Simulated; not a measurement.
# LuH2 (Fm-3m): cost and accuracy of phonon frequencies, part 2 of 3

Which level is worth its cost for the vibrations of LuH2 (Fm-3m)?

DFT PBEsol, scalar-relativistic, plane waves, PAW (the session's first sound run).

So far. Step 3 (Relaxing to small forces for the phonons): The forces vanish by symmetry and the pressure is -0.001 GPa, within the tolerances set. The cell now holds 10.15 Å³/atom.

### Step 4. Phonons at this level, cutoff 420 eV, level PBEsol, PAW

Phonons at the base level, against which the other rungs are read.

input.yaml

```yaml
crystal:
  lattice:
    - [0.0, 2.4788552283, 2.4788552283]
    - [2.4788552283, 0.0, 2.4788552283]
    - [2.4788552283, 2.4788552283, 0.0]
  atoms:
    - { symbol: Lu, position: [0.0, 0.0, 0.0] }
    - { symbol: H, position: [0.25, 0.25, 0.25] }
    - { symbol: H, position: [0.75, 0.75, 0.75] }
kpoints:
  mp_grid: { grid: [12, 12, 12] }
hamiltonian:
  xc: pbesol
scf:
  occupations: { method: methfessel_paxton, width: 0.15 }
output:
  eigenvalues: true
phonons:
  method: dfpt
  qmesh: [2, 2, 2]
  temperatures: { t_max: 1000, t_step: 50 }
  qpath:
    path:
      - [[0.0, 0.0, 0.0], [0.5, 0.0, 0.5], [0.625, 0.25, 0.625]]
      - [[0.375, 0.375, 0.75], [0.0, 0.0, 0.0], [0.5, 0.5, 0.5], [0.5, 0.25, 0.75], [0.5, 0.0, 0.5]]
    npoints: 10
```

Started as:

```sh
$ dft run input.yaml --threads 4 --pin off --max-ram 7168MiB --backend cpu --events-out ev --progress --plain --runs-dir out
```

Numbers of over 12 decimals in the logs are rounded to 6 here.

The log of the run:

```text
[...]
Crystal: 3 atoms, lattice volume = 30.464 Å³
Basis set: ecut = 420 eV, 609 PW (Γ), exchange–correlation on 48×48×48 points (8 copies of the dense FFT grid, shifted against one another)
Bands: 18, of which v1, the nominal top of the filled ones, is band 14 counted from 1 (13 counted from 0)
Symmetry: 48 space group operations
k-points: 72 of 1728
[...]
SCF iter   1: F=—  HF=-14644.956781 eV  |F-HF|=—  |Δ(HF+E_count)|=         —  Δρ=7.21e-3  dr2=1.00e-2  ethr=1.77e-3  ⟨swp⟩=5.3  Hψ=7437  notcnv=0
[...]
SCF iter   8: F=-14644.951825 eV  HF=-14644.951825 eV  |F-HF|=0.00e0  |Δ(HF+E_count)|=  1.07e-10  S|Δr|=    0.00e0  Δρ=1.77e-7  dr2=5.25e-12  ethr=1.00e-12  ⟨swp⟩=9.3  Hψ=10220  notcnv=0
SCF 1 converged in 8 iterations: F = -14644.951825 eV  dr2 = 5.25e-12
[...]
phonons: the bands overlap, so this run is a metal and interpolates without the dipole-dipole term. If the crystal is really an insulator or semiconductor, its LO-TO splitting is missing
NSCF: frozen V_eff on 72 k-points
WARN: eigensolver did not converge in 8 slots of this pass, the one above among them; of largest residual over every band (k=63): 1 band(s) unlocked (lowest unlocked band 17, counted from 0; max residual 4.03e-3 eV among the unlocked bands, 4.03e-3 eV over every band); of lowest unlocked band (k=21): band 17
[...]
DFPT response loops at q = (0, 0, 0) (fractional): preconditioner auto → Kerker (q_TF=auto, 2.674 Å⁻¹) (partly filled bands, converged f_vac=0.000); β = 1.00, the filter's whole step (`scf.mixing.beta` (0.50) is not read by the response loops under this deck's `scf.mixing.preconditioner`; to damp them name `kerker` or `kerker_dos`, under which they read `scf.mixing.beta`, and type it under 1.00, their step now; both keys bind the ground state too); Broyden in place of MSR1
[...]
SCF converged after 8 iterations
[...]
Free energy (F): -14644.951825 eV
[...]
Internal energy: -14644.952299 eV  (E = F + TS)
E sigma→0 (E₀):  -14644.951944 eV
Entropy (-TS):   0.000474 eV (0.158 meV/atom)
Fermi energy:    13.712993 eV
[...]
--- Band table (eV; the first three rows and the last of 72) ---
  k-point 0: bands = [... 10 lower, 9.1146, 9.1146, 13.4928, 15.2187, 15.2187, 15.2187, 18.1936, 18.1936]
  k-point 1: bands = [... 10 lower, 9.1085, 9.1148, 12.6913, 15.3146, 15.3146, 16.2199, 18.0746, 18.0746]
  k-point 2: bands = [... 10 lower, 9.0930, 9.1154, 11.6156, 15.5277, 15.5277, 17.8056, 17.8855, 17.8855]
  k-point 71: bands = [... 10 lower, 9.0774, 9.4146, 9.4146, 12.6674, 15.6313, 20.1373, 20.5918, 20.5918]
--- Phonons (Γ-DFPT): 2 representative perturbations + reference (Σ response iterations 7) ---
  ASR residual: 1.596e-4 → 0.000e0 eV/Å²; symmetrization residual: 9.741e-8 eV/Å²
  ASR residual per site (eV/Å²): 1.60e-4 2.34e-5 2.34e-5
  Γ frequencies (cm⁻¹): 0.00 0.00 0.00 997.20 997.20 997.20 1209.42 1209.42 1209.42
--- Phonons (arbitrary-q DFPT): 3 irreducible q on the 2×2×2 mesh ---
  q = [0.0000, 0.0000, 0.0000] (star 1, of the zone-centre solve; hermiticity 2.67e-8, symmetrization 1.99e-12): -0.00 -0.00 0.00 997.20 997.20 997.20 1209.42 1209.42 1209.42
  q = [0.0000, 0.0000, -0.5000] (star 4, 2 solved perturbations on 476 of 1728 k-point pairs; hermiticity 5.68e-7, symmetrization 2.84e-7): 87.78 87.78 131.81 1033.38 1033.38 1053.58 1139.53 1139.53 1147.41
  q = [0.0000, -0.5000, -0.5000] (star 3, 4 solved perturbations in 886 linear systems a pass and spin channel, the states on 280 of 1728 k-point pairs; hermiticity 2.79e-8, symmetrization 3.78e-10): 116.80 116.80 162.37 1027.65 1082.60 1082.60 1114.48 1114.48 1179.43
  sum rule: each row above includes the acoustic sum rule's correction from the zone centre's row sums; it moved no ω² by more than (2.51 cm⁻¹)²
  mesh force constants: q→R imaginary residual 1.34e-17; ASR residual 1.596e-4 → 0.000e0 eV/Å²; symmetrization residual 5.329e-15 eV/Å²
  interpolated dispersion: 62 rows × 9 modes
  density of states and harmonic sums: on the 22×22×22 q-mesh, interpolated from the force constants of a 2×2×2 supercell (no non-analytic term)
  largest difference from the sums on the solved wave vectors: F 7.30e-2 eV, S 1.05e-4 and C_V 3.22e-5 eV/K
  zero-point energy: 0.428224 eV/cell   skipped modes (ω ≤ 0): 3   left out of the sums: 3.13e-5 of the cell's modes: C_V's classical limit lies that fraction below 3 k_B per atom; for a crystal, a wire or a layer, F and S can be off by more, and a phonons.interpolated_qmesh denser along its periods is the remedy for the sampling
```

It took 37 s on 4 threads of Arm Neoverse V1, shared host; peak memory 0.92 GiB; 2.4 min of CPU time.

Numbers from this step:

| Property | Result |
| --- | --- |
| sum-rule residual before enforcement | 1.60e-4 eV/Å² |
| lowest frequency on the path | 0 cm⁻¹ |
| point group | m-3m |
| highest frequency on the path or at a solved wavevector | 1209 cm⁻¹ |
| mean frequency | 767.5 cm⁻¹ |
| Debye temperature (second moment) | 1669 K |
| logarithmic mean frequency | 503.2 cm⁻¹ |
| highest optical mode at the zone centre (no LO-TO term) | 1209 cm⁻¹ |
| lowest optical zone-centre mode | 997.2 cm⁻¹ |
| lowest mode on the q mesh (acoustic modes at Γ apart) | 87.78 cm⁻¹ |
| zero-point energy per atom | 142.7 meV |
| heat capacity at 300 K | 10.55 J/(mol atoms K) |
| vibrational entropy at 300 K | 14.58 J/(mol atoms K) |
| edges of the widest gap between branches, on path and mesh | 162.4, 997.2 cm⁻¹ |

Patterns of degenerate modes are one choice out of their space. The modes at Γ (shares of kinetic energy by element, %):

```tsv
mode	frequency (cm⁻¹)	symmetry	Lu %	H %
1	0.0	acoustic	99	1
2	0.0	acoustic	99	1
3	0.0	acoustic	99	1
4	997.2	T1u	1	99
5	997.2	T1u	1	99
6	997.2	T1u	1	99
7	1209.4	T2g	0	100
8	1209.4	T2g	0	100
9	1209.4	T2g	0	100
```

Displacements in mode 5 (997.2 cm⁻¹), the largest set to 1:
```
Lu1 -0.01 -0.01  0.00
H2   0.48  1.00 -0.21
H3   0.48  1.00 -0.21
```

Displacements in mode 7 (1209.4 cm⁻¹), the largest set to 1:
```
Lu1  0.00  0.00  0.00
H2  -0.52  0.29  1.00
H3   0.52 -0.29 -1.00
```

Interpolated from a 2×2×2 q mesh, rough between the solved points. The phonon branches at the labelled points (cm⁻¹):

```tsv
point	branch 1	branch 2	branch 3	branch 4	branch 5	branch 6	branch 7	branch 8	branch 9
Γ	0	0	0	997	997	997	1209	1209	1209
halfway	85	85	119	1036	1036	1088	1119	1160	1160
X	117	117	162	1028	1083	1083	1114	1114	1179
halfway	116	119	158	1031	1080	1082	1114	1115	1174
U	111	123	146	1037	1077	1082	1111	1115	1161
jump to K	111	123	146	1037	1077	1082	1111	1115	1161
halfway	78	89	114	1030	1058	1064	1131	1139	1162
Γ	0	0	0	997	997	997	1209	1209	1209
halfway	67	67	104	1031	1031	1038	1161	1161	1167
L	88	88	132	1033	1033	1054	1140	1140	1147
halfway	101	116	134	1050	1054	1071	1119	1136	1137
W	111	137	137	1050	1054	1095	1095	1142	1147
halfway	114	122	154	1034	1073	1086	1108	1122	1169
X	117	117	162	1028	1083	1083	1114	1114	1179
```

The phonon branches as a text plot (rows in cm⁻¹):

```
   1184 |*******  *********     *************               *****
   1134 |    *********************           ********************
   1083 |    ********************                   *************
   1033 |  ****** *******************     ***********************
    983 |***                        ******
    932 |
    882 |
    831 |
    781 |
    731 |
    680 |
    630 |
    580 |
    529 |
    479 |
    428 |
    378 |
    328 |
    277 |
    227 |
    176 |         *******                                    ****
    126 |      *******************          *********************
     76 |  ******            ********     ************
     25 |***                        *******
         Γ           X  U|K            Γ         L        W     X
```

Acoustic zeros apart, the lowest mode solved is real, 87.8 cm⁻¹.

### Step 5. Relaxation at the next level, cutoff 420 eV, level LDA, PAW

LDA is the simplest rung. It overbinds, so a smaller cell is to be expected. The cell is relaxed at this level first, starting from the base cell; the level goes from PBEsol, PAW to LDA, PAW.

This step: DFT LDA, scalar-relativistic, plane waves, PAW.

input.yaml, the sections that differ from step 4:

```yaml
hamiltonian:
  xc: lda
output:
  forces: true
  stress: true
  eigenvalues: true
relax:
  adjacent_minimum: "off"
  f_tol: 0.001
  max_steps: 60
  cell: { stress_tol: 0.01 }
# crystal, kpoints, scf: as in step 4
# phonons: removed
```

The log of the run:

```text
[...]
Crystal: 3 atoms, lattice volume = 30.464 Å³
Basis set: ecut = 420 eV, 609 PW (Γ)
Bands: 18, of which v1, the nominal top of the filled ones, is band 14 counted from 1 (13 counted from 0)
Symmetry: 48 space group operations
[...]
k-points: 72 of 1728
[...]
k-point 71: bands = [... 10 lower, 9.3640, 9.7220, 9.7220, 12.9281, 15.9556, 20.5044, 21.0486, 21.0486]
--- Relaxed structure (4 steps of the walk, 3 accepted, 1 SCFs on fresh bases) ---
[...]
cell:  # Å, volume = 29.5844 Å³
    - [0, 2.454772, 2.454772]
    - [2.454772, 0, 2.454772]
    - [2.454772, 2.454772, 0]
  atoms:
    - { symbol: Lu, position: [0, 0, 0] }
    - { symbol: H, position: [0.25, 0.25, 0.25] }
    - { symbol: H, position: [0.750000, 0.750000, 0.750000] }
[key lines of the parts left out:]
SCF converged after 6 iterations
Free energy (F): -14526.514135 eV
Fermi energy:    13.972926 eV
P = ⅓ Tr σ = -0.0053 GPa (-0.053 kbar)
```

The job ended after 4.5 s (4 threads; peak memory 0.34 GiB; 15 s of CPU time).

Relaxation path:

```tsv
step	energy less that of the first step (eV)	largest force component (eV/Å)	pressure (GPa)	volume (Å³)
1	0.0000	0.0000	-2.91	30.46
2	0.0208	0.0000	6.56	27.98
3	-0.0089	0.0000	-0.23	29.65
4	-0.0091	0.0000	0.01	29.58
5*	-0.0082	0.0000	-0.01	29.58
```

Relaxation steps marked * repeat the geometry before them on a plane-wave basis chosen anew for their cell, so energy and pressure can jump there. Relaxation step 2 was tried and not accepted.

Forces are held to the 48 operations that the run works with; a distortion that breaks them can't arise in this run.

```tsv
conventional cell, symmetrised	before	after	change
a (Å)	4.958	4.910	-1.0 %
b (Å)	4.958	4.910	-1.0 %
c (Å)	4.958	4.910	-1.0 %
volume (Å³/atom)	10.15	9.86	-2.9 %
```

The relaxed structure:

```xyz
3
Lattice="0.0000 2.4548 2.4548 2.4548 0.0000 2.4548 2.4548 2.4548 0.0000" Properties=species:S:1:pos:R:3 pbc="T T T"
Lu    0.0000    0.0000    0.0000
H     1.2274    1.2274    1.2274
H     3.6822    3.6822    3.6822
```

Numbers from this step:

```
pressure        : -0.005266 GPa
volume per atom : 9.861 Å³
```

The volume is 9.86 Å³/atom, -2.9 % against the base level.

### Step 6. Phonons at this level, cutoff 420 eV, level LDA, PAW

Phonons at this level's own cell.

input.yaml

```yaml
crystal:
  lattice:
    - [0.0, 2.4547717653, 2.4547717653]
    - [2.4547717653, 0.0, 2.4547717653]
    - [2.4547717653, 2.4547717653, 0.0]
  atoms:
    - { symbol: Lu, position: [0.0, 0.0, 0.0] }
    - { symbol: H, position: [0.25, 0.25, 0.25] }
    - { symbol: H, position: [0.75, 0.75, 0.75] }
kpoints:
  mp_grid: { grid: [12, 12, 12] }
hamiltonian:
  xc: lda
scf:
  occupations: { method: methfessel_paxton, width: 0.15 }
output:
  eigenvalues: true
phonons:
  method: dfpt
  qmesh: [2, 2, 2]
  temperatures: { t_max: 1000, t_step: 50 }
  qpath:
    path:
      - [[0.0, 0.0, 0.0], [0.5, 0.0, 0.5], [0.625, 0.25, 0.625]]
      - [[0.375, 0.375, 0.75], [0.0, 0.0, 0.0], [0.5, 0.5, 0.5], [0.5, 0.25, 0.75], [0.5, 0.0, 0.5]]
    npoints: 10
```

The log of the run:

```text
[...]
Crystal: 3 atoms, lattice volume = 29.584 Å³
Basis set: ecut = 420 eV, 561 PW (Γ), exchange–correlation on 48×48×48 points (8 copies of the dense FFT grid, shifted against one another)
Bands: 18, of which v1, the nominal top of the filled ones, is band 14 counted from 1 (13 counted from 0)
Symmetry: 48 space group operations
k-points: 72 of 1728
[...]
k-point 71: bands = [... 10 lower, 9.3640, 9.7220, 9.7220, 12.9281, 15.9556, 20.5044, 21.0486, 21.0486]
[...]
ASR residual: 1.833e-4 → 0.000e0 eV/Å²; symmetrization residual: 7.045e-8 eV/Å²
  ASR residual per site (eV/Å²): 1.83e-4 4.71e-5 4.71e-5
  Γ frequencies (cm⁻¹): 0.00 0.00 0.00 1024.52 1024.52 1024.52 1235.76 1235.76 1235.76
--- Phonons (arbitrary-q DFPT): 3 irreducible q on the 2×2×2 mesh ---
[...]
interpolated dispersion: 62 rows × 9 modes
[...]
[key lines of the parts left out:]
SCF converged after 8 iterations
Free energy (F): -14526.514135 eV
Fermi energy:    13.972926 eV
```

Elapsed: 36 s, on 4 threads; peak memory 0.91 GiB.

Patterns of degenerate modes are one choice out of their space. The modes at Γ (shares of kinetic energy by element, %):

```tsv
mode	frequency (cm⁻¹)	symmetry	Lu %	H %
1	0.0	acoustic	99	1
2	0.0	acoustic	99	1
3	0.0	acoustic	99	1
4	1024.5	T1u	1	99
5	1024.5	T1u	1	99
6	1024.5	T1u	1	99
7	1235.8	T2g	0	100
8	1235.8	T2g	0	100
9	1235.8	T2g	0	100
```

The highest optical mode at the zone centre (no LO-TO term) is 1235.8 cm⁻¹, +26.3 cm⁻¹ against the base run, at a volume -2.9 % from the base. Acoustic zeros apart, the lowest mode solved is real, 88.5 cm⁻¹.

### Step 7. Relaxation at the next level, cutoff 250 eV, level PBEsol, PAW, 250 eV

This rung keeps the level and lowers the cutoff, to see what a cheap basis costs in accuracy. The cell is relaxed at this level first, starting from the base cell; the level goes from PBEsol, PAW to PBEsol, PAW, 250 eV, with a cutoff of 250 eV.

This step: DFT PBEsol, scalar-relativistic, plane waves, PAW.

input.yaml

```yaml
crystal:
  lattice:
    - [0.0, 2.4788552283, 2.4788552283]
    - [2.4788552283, 0.0, 2.4788552283]
    - [2.4788552283, 2.4788552283, 0.0]
  atoms:
    - { symbol: Lu, position: [0.0, 0.0, 0.0] }
    - { symbol: H, position: [0.25, 0.25, 0.25] }
    - { symbol: H, position: [0.75, 0.75, 0.75] }
kpoints:
  mp_grid: { grid: [12, 12, 12] }
hamiltonian:
  xc: pbesol
scf:
  occupations: { method: methfessel_paxton, width: 0.15 }
output:
  forces: true
  stress: true
  eigenvalues: true
  write_density: true
  write_potential: true
  elf: true
  volumetric_format: npy
basis:
  ecutwfc: 250.0
relax:
  adjacent_minimum: "off"
  f_tol: 0.001
  max_steps: 60
  cell: { stress_tol: 0.01 }
```

The log of the run:

```text
Warning: basis.ecutwfc = 250 eV is below the records' recommended 420 eV, and the density's cutoff is lower with it unless basis.ecutrho_ratio is high enough to keep the records' density cutoff: compare with a run at a higher cutoff
Engine: dft, aarch64-unknown-linux-gnu
Pseudopotentials: kind: paw
Pseudopotential: Lu, paw, valence charge 25, recommended cutoff 420 eV (normal), Lu.paw
[...]
cell:  # Å, volume = 30.9081 Å³
    - [0, 2.490849, 2.490849]
    - [2.490849, 0, 2.490849]
    - [2.490849, 2.490849, 0]
  atoms:
    - { symbol: Lu, position: [0, 0, 0] }
    - { symbol: H, position: [0.250000, 0.250000, 0.250000] }
    - { symbol: H, position: [0.750000, 0.750000, 0.750000] }
[key lines of the parts left out:]
Free energy (F): -14644.011015 eV
Fermi energy:    13.486031 eV
P = ⅓ Tr σ = 0.1426 GPa (1.426 kbar)
```

Elapsed: 29 s, on 4 threads; peak memory 0.3 GiB.

The run stopped before the relaxation met all its tests.

The program's message: “variable-cell relaxation did not converge after 60 `relax_step` rows, as none of its last 27 fresh-basis SCF(s) at a relaxed cell met both thresholds with a finite energy. The last misses `relax.cell. …”

### Step 8. Relaxation at the next level, cutoff 500 eV, level r2SCAN, PAW

The meta-GGA r2SCAN uses the kinetic energy density and often gives cells nearer experiment than a GGA. The cell is relaxed at this level first, starting from the base cell; the level goes from PBEsol, PAW to r2SCAN, PAW, with a cutoff of 500 eV.

This step: DFT r2SCAN, scalar-relativistic, plane waves, PAW.

input.yaml: that of step 7 with these lines changed.

```diff
@@ -12,3 +12,3 @@
 hamiltonian:
-  xc: pbesol
+  xc: r2scan
 scf:
@@ -19,8 +19,2 @@
   eigenvalues: true
-  write_density: true
-  write_potential: true
-  elf: true
-  volumetric_format: npy
-basis:
-  ecutwfc: 250.0
 relax:
```

The log of the run:

```text
[...]
Crystal: 3 atoms, lattice volume = 30.464 Å³
Basis set: ecut = 500 eV, 749 PW (Γ), exchange–correlation on 108×108×108 points (64 copies of the dense FFT grid, shifted against one another)
Bands: 18, of which v1, the nominal top of the filled ones, is band 14 counted from 1 (13 counted from 0)
Symmetry: 48 space group operations
[...]
k-points: 72 of 1728
[...]
k-point 71: bands = [... 10 lower, 8.6927, 8.9547, 8.9547, 12.5381, 15.7989, 20.1431, 20.6348, 20.6348]
--- Relaxed structure (4 steps of the walk, 3 accepted, 1 SCFs on fresh bases) ---
[...]
cell:  # Å, volume = 31.1068 Å³
    - [0, 2.496176, 2.496176]
    - [2.496176, 0, 2.496176]
    - [2.496176, 2.496176, 0]
  atoms:
    - { symbol: Lu, position: [0, 0, 0] }
    - { symbol: H, position: [0.25, 0.25, 0.25] }
    - { symbol: H, position: [0.75, 0.75, 0.75] }
[key lines of the parts left out:]
SCF converged after 6 iterations
Free energy (F): -14777.893089 eV
Fermi energy:    13.645095 eV
P = ⅓ Tr σ = 0.0029 GPa (0.029 kbar)
```

Elapsed: 9.6 s, on 4 threads; peak memory 0.45 GiB.

(Continued in part 3 of 3.)

[Logs are printed without paths, hosts, clocks, repeated set-up lines and the standing remarks that a program may print on its own settings, such as how far it seeks lower states.]

[Hosts, paths, dates, database ids (printed as entryN), source tags and the programs' standing remarks are cut or masked in the printed files.]
